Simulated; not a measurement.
# EuAl4Si2Rh: which magnetic order is lowest

Does EuAl4Si2Rh prefer parallel or opposed moments?

Calculated with an electronic-structure code; LDA with U = 6 eV on Eu f; plane-wave spin-polarised DFT, collinear, default PAW files, self-consistent single point.

**1. The starting structure**

The structure is tetragonal, space group P4/mmm (No. 123). The conventional cell has a = 4.176 Å, b = 4.176 Å, c = 8.289 Å, α = 90.00°, β = 90.00°, γ = 90.00°. Nearest to Eu lie 8 Si at 3.18 Å and 8 Al at 3.45 Å. Nearest to Al lie 2 Rh at 2.51 Å and 2 Si at 2.61 Å and 5 Al at 2.79 to 2.95 Å and 2 Eu at 3.45 Å. Nearest to Si lie 1 Si at 2.36 Å and 4 Al at 2.61 Å and 4 Eu at 3.18 Å. Nearest to Rh lie 8 Al at 2.51 Å. Farther neighbours are not listed.

**2. Start 1: ferro +**

The first start has every moment pointing the same way.

input.yaml reads:

```yaml
crystal:
  lattice:
    - [4.176, 0.0, 0.0]
    - [0.0, 4.176, 0.0]
    - [0.0, 0.0, 8.289]
  atoms:
    - { symbol: Eu, position: [0.0, 0.0, 0.5], spin: 7.0 }
    - { symbol: Al, position: [0.0, 0.5, 0.168] }
    - { symbol: Al, position: [0.5, 0.0, 0.168] }
    - { symbol: Al, position: [0.0, 0.5, 0.832] }
    - { symbol: Al, position: [0.5, 0.0, 0.832] }
    - { symbol: Si, position: [0.5, 0.5, 0.3574] }
    - { symbol: Si, position: [0.5, 0.5, 0.6426] }
    - { symbol: Rh, position: [0.0, 0.0, 0.0] }
magnetization:
  spin_polarized: true
kpoints:
  mp_grid: { grid: [8, 8, 4] }
hamiltonian:
  xc: lda
  hubbard:
    sites: [{ species: Eu, l: f, u_eff: 6.0 }]
    projectors: ortho-atomic
scf:
  occupations: { method: fermi_dirac, width: 0.05 }
  lower_state_search: "off"
checkpoint:
  write: ground.run
  compress: false
  write_wavefunctions: false
  write_every: 100000
```

Started as:

```console
$ dft run input.yaml --threads 8 --pin off --max-ram 15360MiB --backend cpu --events-out ev --progress --plain --runs-dir out
```

Numbers of over 12 decimals in the logs are rounded to 6 here.

The program printed:

```text
Engine: dft, x86_64-unknown-linux-gnu
Pseudopotentials: kind: paw
Pseudopotential: Eu, paw, valence charge 17, recommended cutoff 420 eV (normal), Eu.paw
Pseudopotential: Al, paw, valence charge 3, recommended cutoff 420 eV (normal), Al.paw
Pseudopotential: Si, paw, valence charge 4, recommended cutoff 420 eV (normal), Si.paw
Pseudopotential: Rh, paw, valence charge 17, recommended cutoff 420 eV (normal), Rh.paw
Functional definition: SPW92
  exchange = slater_x
  correlation = pw_c
Crystal: 8 atoms, lattice volume = 144.552 Å³
Basis set: ecut = 420 eV, 2779 PW (Γ)
Bands: 39, of which v1, the nominal top of the filled ones, is band 27 counted from 1 (26 counted from 0)
Symmetry: 16 space group operations
Space group: P4/mmm (ITA 123), of the structure as read, at distance tolerance 5.2e-5 Å
Magnetic group: BNS 123.339 (UNI 999), of the structure as read, at distance tolerance 5.2e-5 Å
k-points: 45 of 256
Non-local potential: Eu, projectors of the file, l = 0: 3, l = 1: 2, l = 2: 2, l = 3: 3
Non-local potential: Al, projectors of the file, l = 0: 2, l = 1: 2, l = 2: 1
Non-local potential: Si, projectors of the file, l = 0: 2, l = 1: 2, l = 2: 2
Non-local potential: Rh, projectors of the file, l = 0: 3, l = 1: 2, l = 2: 2, l = 3: 1
PAW form: soft (Blöchl's): semilocal exchange-correlation on the pseudo side does not see the compensation charge
PAW frozen core: Eu, regenerated for the run's functional, and the local potential with it (the file was generated under x = pbe(κ = 0.804, μ = 0.219515), c = pbe(β = 0.066725))
PAW frozen core: Al, regenerated for the run's functional, and the local potential with it (the file was generated under x = pbe(κ = 0.804, μ = 0.219515), c = pbe(β = 0.066725))
PAW frozen core: Si, regenerated for the run's functional, and the local potential with it (the file was generated under x = pbe(κ = 0.804, μ = 0.219515), c = pbe(β = 0.066725))
PAW frozen core: Rh, regenerated for the run's functional, and the local potential with it (the file was generated under x = pbe(κ = 0.804, μ = 0.219515), c = pbe(β = 0.066725))
PAW one-centre angular grid: Eu, 590 points (default); XC on 64 Gauss nodes
PAW one-centre angular grid: Al, 110 points (default); XC on 64 Gauss nodes
PAW one-centre angular grid: Si, 110 points (default); XC on 64 Gauss nodes
PAW one-centre angular grid: Rh, 590 points (default); XC on 64 Gauss nodes
Initial density: superposition of atomic densities (chi_scale 0.1, normalization cell, long waves kept (reshape's long-wave potential 0.42 eV rms))
Starting moments: Σ|m| = 7 μB on 1 of 8 sites
Initial wavefunctions: pseudopotential atomic-orbital guess
Functional: x = slater, c = lda
SCF iter   1: F=—  HF=-18122.319676 eV  |F-HF|=—  |Δ(HF+E_count)|=         —  Δρ=1.88e-1 (↑1.88e-1 ↓1.39e-1)  dr2=7.25e1  dr2_m=3.01e1  M=7.558 μB ∫|m|=7.843 μB  β_m=1.00  ethr=3.10e-3  ⟨swp⟩=7.6  Hψ=15687  notcnv=0
preconditioner: auto → Kerker (q_TF=auto, 2.315 Å⁻¹)  [metal: Δε(μ)=0.005 eV  Ē_g=6.472 eV  σ=0.050 eV  W_gap=0.03  n_scr=38 (ndim 8)  ℏωp=19.0 eV  f_vac=0.000  D(μ)=4.51/eV (n_scr^D=38)]
spin=Collinear: Kerker preconditioning applied to the charge; magnetization (m = ρ↑ − ρ↓) channel mixes plain (no charge-response kernel on spin).
SCF iter   2: F=—  HF=-18110.223645 eV  |F-HF|=—  |Δ(HF+E_count)|=    1.21e1  Δρ=3.72e-2 (↑3.72e-2 ↓1.90e-2)  dr2=6.67e0  dr2_m=6.83e-1  M=7.065 μB ∫|m|=7.377 μB  β_m=1.00  ethr=3.10e-3  ⟨swp⟩=4.1  Hψ=9810  notcnv=0  defer=333
SCF iter   3: F=—  HF=-18113.351085 eV  |F-HF|=—  |Δ(HF+E_count)|=    3.13e0  Δρ=1.76e-2 (↑1.76e-2 ↓1.12e-2)  dr2=3.98e0  dr2_m=4.39e-2  M=7.019 μB ∫|m|=7.266 μB  β_m=1.00  ethr=3.10e-3  ⟨swp⟩=3.2  Hψ=6134  notcnv=0  defer=309
SCF iter   4: F=—  HF=-18114.551846 eV  |F-HF|=—  |Δ(HF+E_count)|=    1.20e0  Δρ=1.76e-2 (↑1.76e-2 ↓3.37e-3)  dr2=4.15e-1  dr2_m=9.56e-2  M=6.971 μB ∫|m|=7.127 μB  β_m=0.30  ethr=3.10e-3  ⟨swp⟩=4.7  Hψ=7660  notcnv=0  defer=313
SCF iter   5: F=—  HF=-18116.532784 eV  |F-HF|=—  |Δ(HF+E_count)|=    1.98e0  Δρ=3.78e-3 (↑3.17e-3 ↓3.78e-3)  dr2=2.25e-1  dr2_m=4.09e-3  M=7.011 μB ∫|m|=7.185 μB  β_m=1.00  ethr=7.68e-4  ⟨swp⟩=3.1  Hψ=6793  notcnv=0  defer=311
SCF iter   6: F=—  HF=-18117.130162 eV  |F-HF|=—  |Δ(HF+E_count)|=   5.97e-1  Δρ=3.39e-3 (↑3.39e-3 ↓1.85e-3)  dr2=3.12e-2  dr2_m=3.78e-3  M=7.003 μB ∫|m|=7.159 μB  β_m=0.30  ethr=4.16e-4  ⟨swp⟩=3.3  Hψ=7155  notcnv=0  defer=312
SCF iter   7: F=—  HF=-18117.394439 eV  |F-HF|=—  |Δ(HF+E_count)|=   2.64e-1  Δρ=1.52e-3 (↑1.20e-3 ↓1.52e-3)  dr2=5.92e-3  dr2_m=6.42e-4  M=7.004 μB ∫|m|=7.159 μB  β_m=1.00  ethr=5.77e-5  ⟨swp⟩=2.0  Hψ=6406  notcnv=0  defer=312
SCF iter   8: F=—  HF=-18117.503460 eV  |F-HF|=—  |Δ(HF+E_count)|=   1.09e-1  Δρ=6.29e-4 (↑4.69e-4 ↓6.29e-4)  dr2=1.45e-3  dr2_m=1.79e-4  M=7.002 μB ∫|m|=7.155 μB  β_m=1.00  ethr=1.10e-5  ⟨swp⟩=2.0  Hψ=5973  notcnv=0  defer=312
SCF iter   9: F=—  HF=-18117.552859 eV  |F-HF|=—  |Δ(HF+E_count)|=   4.94e-2  Δρ=1.01e-3 (↑1.01e-3 ↓1.64e-4)  dr2=1.06e-3  dr2_m=3.91e-4  M=7.001 μB ∫|m|=7.154 μB  β_m=0.30  ethr=2.69e-6  ⟨swp⟩=2.0  Hψ=6248  notcnv=0  defer=312
SCF iter  10: F=—  HF=-18117.574026 eV  |F-HF|=—  |Δ(HF+E_count)|=   2.12e-2  Δρ=2.79e-4 (↑2.79e-4 ↓2.37e-4)  dr2=2.42e-4  dr2_m=2.92e-5  M=7.004 μB ∫|m|=7.158 μB  β_m=0.30  ethr=1.97e-6  ⟨swp⟩=2.1  Hψ=5578  notcnv=0  defer=312
Mixer restart at iter 10: flushing history
spin-set hold released at iteration 10 (settled: charge residual and site-moment steps within their bounds): the magnetisation degrees of freedom join the quasi-Newton model from the next iteration; the mixer history was flushed
SCF iter  11: F=—  HF=-18117.585492 eV  |F-HF|=—  |Δ(HF+E_count)|=   1.15e-2  Δρ=2.64e-4 (↑2.56e-4 ↓2.64e-4)  dr2=2.67e-4  dr2_m=2.85e-5  M=7.004 μB ∫|m|=7.157 μB  β_m=0.65  ethr=4.49e-7  ⟨swp⟩=2.0  Hψ=5043  notcnv=0  defer=311
SCF iter  12: F=—  HF=-18117.597237 eV  |F-HF|=—  |Δ(HF+E_count)|=   1.17e-2  Δρ=6.77e-4 (↑6.77e-4 ↓9.76e-5)  dr2=3.90e-4  dr2_m=1.97e-4  M=7.002 μB ∫|m|=7.153 μB  β_m=0.52  ethr=4.49e-7  ⟨swp⟩=2.5  Hψ=5728  notcnv=0  defer=311
SCF iter  13: F=—  HF=-18117.597092 eV  |F-HF|=—  |Δ(HF+E_count)|=   1.45e-4  Δρ=1.61e-4 (↑1.61e-4 ↓9.89e-5)  dr2=4.69e-6  dr2_m=2.20e-5  M=7.003 μB ∫|m|=7.155 μB  β_m=0.76  ethr=4.49e-7  ⟨swp⟩=2.0  Hψ=4791  notcnv=0  defer=311
SCF iter  14: F=—  HF=-18117.597107 eV  |F-HF|=—  |Δ(HF+E_count)|=   1.51e-5  Δρ=7.73e-5 (↑7.73e-5 ↓1.77e-5)  dr2=4.77e-6  dr2_m=2.83e-6  M=7.003 μB ∫|m|=7.155 μB  β_m=0.88  ethr=8.68e-9  ⟨swp⟩=2.0  Hψ=5308  notcnv=0  defer=311
SCF iter  15: F=—  HF=-18117.597107 eV  |F-HF|=—  |Δ(HF+E_count)|=   3.08e-7  Δρ=1.36e-5 (↑1.34e-5 ↓1.36e-5)  dr2=1.63e-6  dr2_m=7.78e-10  M=7.003 μB ∫|m|=7.155 μB  β_m=0.69  ethr=8.68e-9  ⟨swp⟩=2.1  Hψ=4674  notcnv=0  defer=311
iter 16 met the thresholds in force, and the SCF goes on: an eigenvalue changes by 0.67 meV, over its tolerance of 0.50 meV (output.eigenvalues, Limitations)
SCF iter  16: F=-18117.597106 eV  HF=-18117.597106 eV  |F-HF|=1.69e-8  |Δ(HF+E_count)|=   2.02e-7  Δρ=2.99e-6 (↑2.99e-6 ↓2.92e-6)  dr2=4.11e-8  dr2_m=6.38e-9  M=7.003 μB ∫|m|=7.155 μB  β_m=0.76  ethr=1.85e-10  ⟨swp⟩=14.2  Hψ=18423  notcnv=0
SCF iter  17: F=-18117.597106 eV  HF=-18117.597106 eV  |F-HF|=6.04e-9  |Δ(HF+E_count)|=   6.36e-9  Δρ=1.06e-6 (↑1.06e-6 ↓8.28e-7)  dr2=1.24e-8  dr2_m=1.73e-10  M=7.003 μB ∫|m|=7.155 μB  ethr=7.62e-11  ⟨swp⟩=1.0  Hψ=8970  notcnv=0
SCF 1 converged in 17 iterations: F = -18117.597106 eV  dr2 = 1.24e-8
  greatest PAW one-centre occupation: 1.000 electrons in one spin orbital (limit 2), on the Rh atom at site 7 (counted from 0), in its partial waves of l = 0
SCF converged after 17 iterations
an eigenvalue changed by more than its tolerance at an iteration that met the thresholds in force, so the SCF went on 1 time: the last check found none over its tolerance
Magnetization: 7.0032 μB (30.5016 up, 23.4984 down)
Absolute magnetization: 7.1556 μB (∫|ρ↑−ρ↓|, with the PAW one-centre terms)
Spin contamination: 0.0610 ħ² per cell (⟨S²⟩ above its minimum at these occupations)
Per-site moments (μB) at R_I (Å): [(6.881301, 1.312025), (-0.00400843, 1.035280), (-0.00400843, 1.035280), (-0.00400843, 1.035280), (-0.00400843, 1.035280), (-0.010895, 0.975159), (-0.010895, 0.975159), (-0.00237671, 1.035280)]
Free energy (F): -18117.597106 eV
Harris-Foulkes:  -18117.597106 eV  (|F-HF|=6.04e-9)
Internal energy: -18117.581497 eV  (E = F + TS)
E sigma→0 (E₀):  -18117.589302 eV
Entropy (-TS):   -0.015609 eV (-1.951 meV/atom)
Fermi energy:    10.161356 eV
--- Per-component energies (eV) ---
  E_band       = -221.135774
  E_kinetic    = 1104.531133
  E_local      = -5265.132413  (includes V_loc(G=0)·N_el)
  E_nonlocal   = 940.712803
  E_hartree    = 2120.845392
  E_xc         = -666.478643
  E_vxc        = -696.400175  (∫ρ·V_xc dr)
  E_hubbard    = 0.285941  (on-site DFT+U / exact-exchange correction)
  E_vhub       = -20.216268  (the Hubbard potential's part of the band-sum identity)
  E_paw        = -12400.606459  (= ΣΔE_a)
  E_vpaw       = -526.321061  (= ΣTr[D̂ρ^β])
  E_aug_tail   = 0.000770  (compensation charges beyond the density's cutoff)
  E_ewald      = -3953.888920
  E_core_change = 2.148898  (= ΣΔE_core)
  E_smearing   = -0.015609  (= −TS)
  E_closure    = 0.000000  (closes the sum)
  Σ components = -18117.597106   (vs F -18117.597106, Δ=0.00e0)
Occupation matrices written to <dir>
```

Run time: 6.2 s. Hardware: 8 threads of AMD EPYC 7B13 (Zen 3), shared host; peak memory 1 GiB.

The column dr2 measures how far the density is from self-consistency, as an energy; F and HF (Harris–Foulkes) agree once it is small.

Site moment by atom:

```
atom  site moment (μB)
 Eu1              6.88
 Al2              0.00
 Al3              0.00
 Al4              0.00
 Al5              0.00
 Si6             -0.01
 Si7             -0.01
 Rh8              0.00
```

The run ends ferromagnetic, with moments up to 6.88 μB.

**3. Run 2 (antiferro q=(1/2,1/2,0) +−)**

Wavevectors q are in fractions of the reciprocal vectors of the first cell as typed.

Opposed moments come next; the k mesh has the same density, so that energies compare.

The cell is doubled to 16 atoms to hold this order.

input.yaml, the sections that differ from step 2:

```yaml
crystal:
  lattice:
    - [8.352, 0.0, 0.0]
    - [4.176, 4.176, 0.0]
    - [0.0, 0.0, 8.289]
  atoms:
    - { symbol: Eu, position: [0.0, 0.0, 0.5], spin: 7.0 }
    - { symbol: Eu, position: [0.5, 0.0, 0.5], spin: -7.0 }
    - { symbol: Al, position: [0.75, 0.5, 0.168] }
    - { symbol: Al, position: [0.25, 0.5, 0.168] }
    - { symbol: Al, position: [0.25, 0.0, 0.168] }
    - { symbol: Al, position: [0.75, 0.0, 0.168] }
    - { symbol: Al, position: [0.75, 0.5, 0.832] }
    - { symbol: Al, position: [0.25, 0.5, 0.832] }
    - { symbol: Al, position: [0.25, 0.0, 0.832] }
    - { symbol: Al, position: [0.75, 0.0, 0.832] }
    - { symbol: Si, position: [0.0, 0.5, 0.3574] }
    - { symbol: Si, position: [0.5, 0.5, 0.3574] }
    - { symbol: Si, position: [0.0, 0.5, 0.6426] }
    - { symbol: Si, position: [0.5, 0.5, 0.6426] }
    - { symbol: Rh, position: [0.0, 0.0, 0.0] }
    - { symbol: Rh, position: [0.5, 0.0, 0.0] }
kpoints:
  mp_grid: { grid: [4, 8, 4] }
# magnetization, hamiltonian, scf, checkpoint: as in step 2
```

The program printed:

```text
[...]
Crystal: 16 atoms, lattice volume = 289.103 Å³
Basis set: ecut = 420 eV, 5551 PW (Γ)
Bands: 77, of which v1, the nominal top of the filled ones, is band 54 counted from 1 (53 counted from 0)
Symmetry: 16 space group operations
[...]
k-points: 27 of 128
[...]
Starting moments: Σ|m| = 14 μB on 2 of 16 sites
Starting magnetic order: antiferromagnet; a translation exchanges its spin sublattices: spin-degenerate at every k-point
[...]
SCF iter   1: F=—  HF=-36244.765165 eV  |F-HF|=—  |Δ(HF+E_count)|=         —  Δρ=1.65e-1 (↑1.65e-1 ↓1.65e-1)  dr2=1.48e2  dr2_m=6.02e1  M=0.000 μB ∫|m|=15.572 μB  β_m=1.00  ethr=3.10e-3  ⟨swp⟩=6.7  Hψ=9143  notcnv=0  defer=25
[...]
SCF iter  17: F=-36235.191877 eV  HF=-36235.191877 eV  |F-HF|=2.84e-9  |Δ(HF+E_count)|=   3.24e-8  Δρ=7.45e-7 (↑7.45e-7 ↓7.45e-7)  dr2=6.44e-9  dr2_m=4.04e-10  M=0.000 μB ∫|m|=14.273 μB  ethr=9.26e-11  ⟨swp⟩=19.7  Hψ=13147  notcnv=0
SCF 1 converged in 17 iterations: F = -36235.191877 eV  dr2 = 6.44e-9
[...]
SCF converged after 17 iterations
Magnetization: 0.0000 μB (54.0000 up, 54.0000 down)
Absolute magnetization: 14.2739 μB (∫|ρ↑−ρ↓|, with the PAW one-centre terms)
[...]
Per-site moments (μB) at R_I (Å): [(6.881836, 1.312025), (-6.881836, 1.312025), (7.172849343136005e-17, 1.035280), (9.767572385557742e-17, 1.035280), (6.616975362921845e-17, 1.035280), (5.3153294573983264e-17, 1.035280), (1.4003181026467545e-17, 1.035280), (1.2107636238326897e-16, 1.035280), (2.871109086237814e-16, 1.035280), (-1.4228013586695078e-16, 1.035280), (-2.9361641211128586e-16, 0.975159), (1.61600480356842e-16, 0.975159), (-1.198465120477196e-16, 0.975159), (6.081079673313372e-17, 0.975159), (-0.00787681, 1.035280), (0.00787681, 1.035280)]
Free energy (F): -36235.191877 eV
[...]
Internal energy: -36235.160843 eV  (E = F + TS)
E sigma→0 (E₀):  -36235.176360 eV
Entropy (-TS):   -0.031034 eV (-1.940 meV/atom)
Fermi energy:    10.164560 eV
[...]
Occupation matrices written to <dir>
```

The job ended after 8.1 s (8 threads; peak memory 2.1 GiB; 60 s of CPU time).

Site moment by atom:

```
atom  site moment (μB)
 Eu1              6.88
 Eu2             -6.88
 Al3              0.00
 Al4              0.00
 Al5              0.00
 Al6              0.00
 Al7              0.00
 Al8              0.00
 Al9              0.00
Al10              0.00
Si11              0.00
Si12              0.00
Si13              0.00
Si14              0.00
Rh15             -0.01
Rh16              0.01
```

The run ends antiferromagnetic, with moments up to 6.88 μB, 0.146 meV an atom above the first run in free energy.

**4. Start 3: antiferro q=(0,1/2,0) +−**

A self-consistent run from these starting moments shows which magnetic state they lead to.

This order needs a doubled cell of 16 atoms.

This run holds the same structure in another cell (a 8.352 → 4.176 Å, b 5.906 → 8.352 Å, γ 45.0 → 90.0°).

input.yaml, the sections that differ from step 3:

```yaml
crystal:
  lattice:
    - [4.176, 0.0, 0.0]
    - [0.0, 8.352, 0.0]
    - [0.0, 0.0, 8.289]
  atoms:
    - { symbol: Eu, position: [0.0, 0.0, 0.5], spin: 7.0 }
    - { symbol: Eu, position: [0.0, 0.5, 0.5], spin: -7.0 }
    - { symbol: Al, position: [0.0, 0.25, 0.168] }
    - { symbol: Al, position: [0.0, 0.75, 0.168] }
    - { symbol: Al, position: [0.5, 0.0, 0.168] }
    - { symbol: Al, position: [0.5, 0.5, 0.168] }
    - { symbol: Al, position: [0.0, 0.25, 0.832] }
    - { symbol: Al, position: [0.0, 0.75, 0.832] }
    - { symbol: Al, position: [0.5, 0.0, 0.832] }
    - { symbol: Al, position: [0.5, 0.5, 0.832] }
    - { symbol: Si, position: [0.5, 0.25, 0.3574] }
    - { symbol: Si, position: [0.5, 0.75, 0.3574] }
    - { symbol: Si, position: [0.5, 0.25, 0.6426] }
    - { symbol: Si, position: [0.5, 0.75, 0.6426] }
    - { symbol: Rh, position: [0.0, 0.0, 0.0] }
    - { symbol: Rh, position: [0.0, 0.5, 0.0] }
kpoints:
  mp_grid: { grid: [8, 4, 4] }
# magnetization, hamiltonian, scf, checkpoint: as in step 3
```

The program printed:

```text
[...]
Crystal: 16 atoms, lattice volume = 289.103 Å³
Basis set: ecut = 420 eV, 5621 PW (Γ)
Bands: 77, of which v1, the nominal top of the filled ones, is band 54 counted from 1 (53 counted from 0)
Symmetry: 8 space group operations
[...]
k-points: 45 of 128
[...]
Starting moments: Σ|m| = 14 μB on 2 of 16 sites
[...]
Free energy (F): -36235.196589 eV
[...]
Internal energy: -36235.165528 eV  (E = F + TS)
E sigma→0 (E₀):  -36235.181058 eV
Entropy (-TS):   -0.031061 eV (-1.941 meV/atom)
Fermi energy:    10.157424 eV
[...]
Occupation matrices written to <dir>
[key lines of the parts left out:]
SCF converged after 17 iterations
Magnetization: 0.0000 μB (54.0000 up, 54.0000 down)
```

The job ended after 11 s (8 threads; peak memory 2.6 GiB).

Site moment by atom:

```
atom  site moment (μB)
 Eu1              6.88
 Eu2             -6.88
 Al3              0.00
 Al4              0.00
 Al5              0.00
 Al6              0.00
 Al7              0.00
 Al8              0.00
 Al9              0.00
Al10              0.00
Si11              0.00
Si12              0.00
Si13              0.00
Si14              0.00
Rh15              0.01
Rh16             -0.01
```

The run ends antiferromagnetic, with moments up to 6.88 μB, 0.148 meV an atom below the first run in free energy.

**5. The states side by side**

Lowest of the starts tried; no proof of the ground state. Ranking, by row:

```csv
typed order,final state,order kept,energy over the lowest (meV an atom),energy (meV a magnetic atom),largest moment (μB),net moment (μB a cell),atoms
"antiferro q=(0,1/2,0) +-",antiferromagnetic,yes,0,0,6.884,0,16
ferro +,ferromagnetic,yes,0.148,1.188,6.881,7.003,8
"antiferro q=(1/2,1/2,0) +-",antiferromagnetic,yes,0.295,2.356,6.882,0,16
```

**6. What came out**

```json
{
  "lowest state found": "antiferromagnetic (typed antiferro q=(0,1/2,0) +−)",
  "largest site moment in that state": "6.88 μB",
  "net moment a cell in that state": "0 μB",
  "next state": "ferromagnetic, 1.19 meV a magnetic atom higher"
}
```

**Reading.** Of the runs that finished, the antiferromagnetic state from the start «antiferro q=(0,1/2,0) +−» lies lowest, with moments up to 6.88 μB, 1.2 meV a magnetic atom below the next, a ferromagnetic state. The two lowest states lie so close that the mesh, the functional or spin–orbit coupling could swap them. The moments on Eu change by no more than 1 % between the orders, so they keep their size.

To bear in mind: Only free energies at a smearing of 0.05 eV are compared; with states at the Fermi level the differences shift at zero width. Only 3 distinct end states were reached, which is no proof of the ground state: further patterns and wavevectors are not in the ranking. The cell is a database entry; whether it is the phase that this substance takes at low temperature was not checked, so the results belong to this structure alone. The program's own search for lower states was off in the run that this rests on. The 4f shell is half filled, so it carries no orbital moment to first order.

[Logs and program files are shortened in this print: banners, set-up blocks, solver, clock and traceback lines can be left out without a mark of their own.]

[Logs are printed without paths, hosts, clocks, repeated set-up lines and the standing remarks that a program may print on its own settings, such as how far it seeks lower states.]

[Hosts, paths, dates, database ids (printed as entryN), source tags and the programs' standing remarks are cut or masked in the printed files.]

[Where a cell is said to come from a database of computed structures, the database is the Materials Project.]
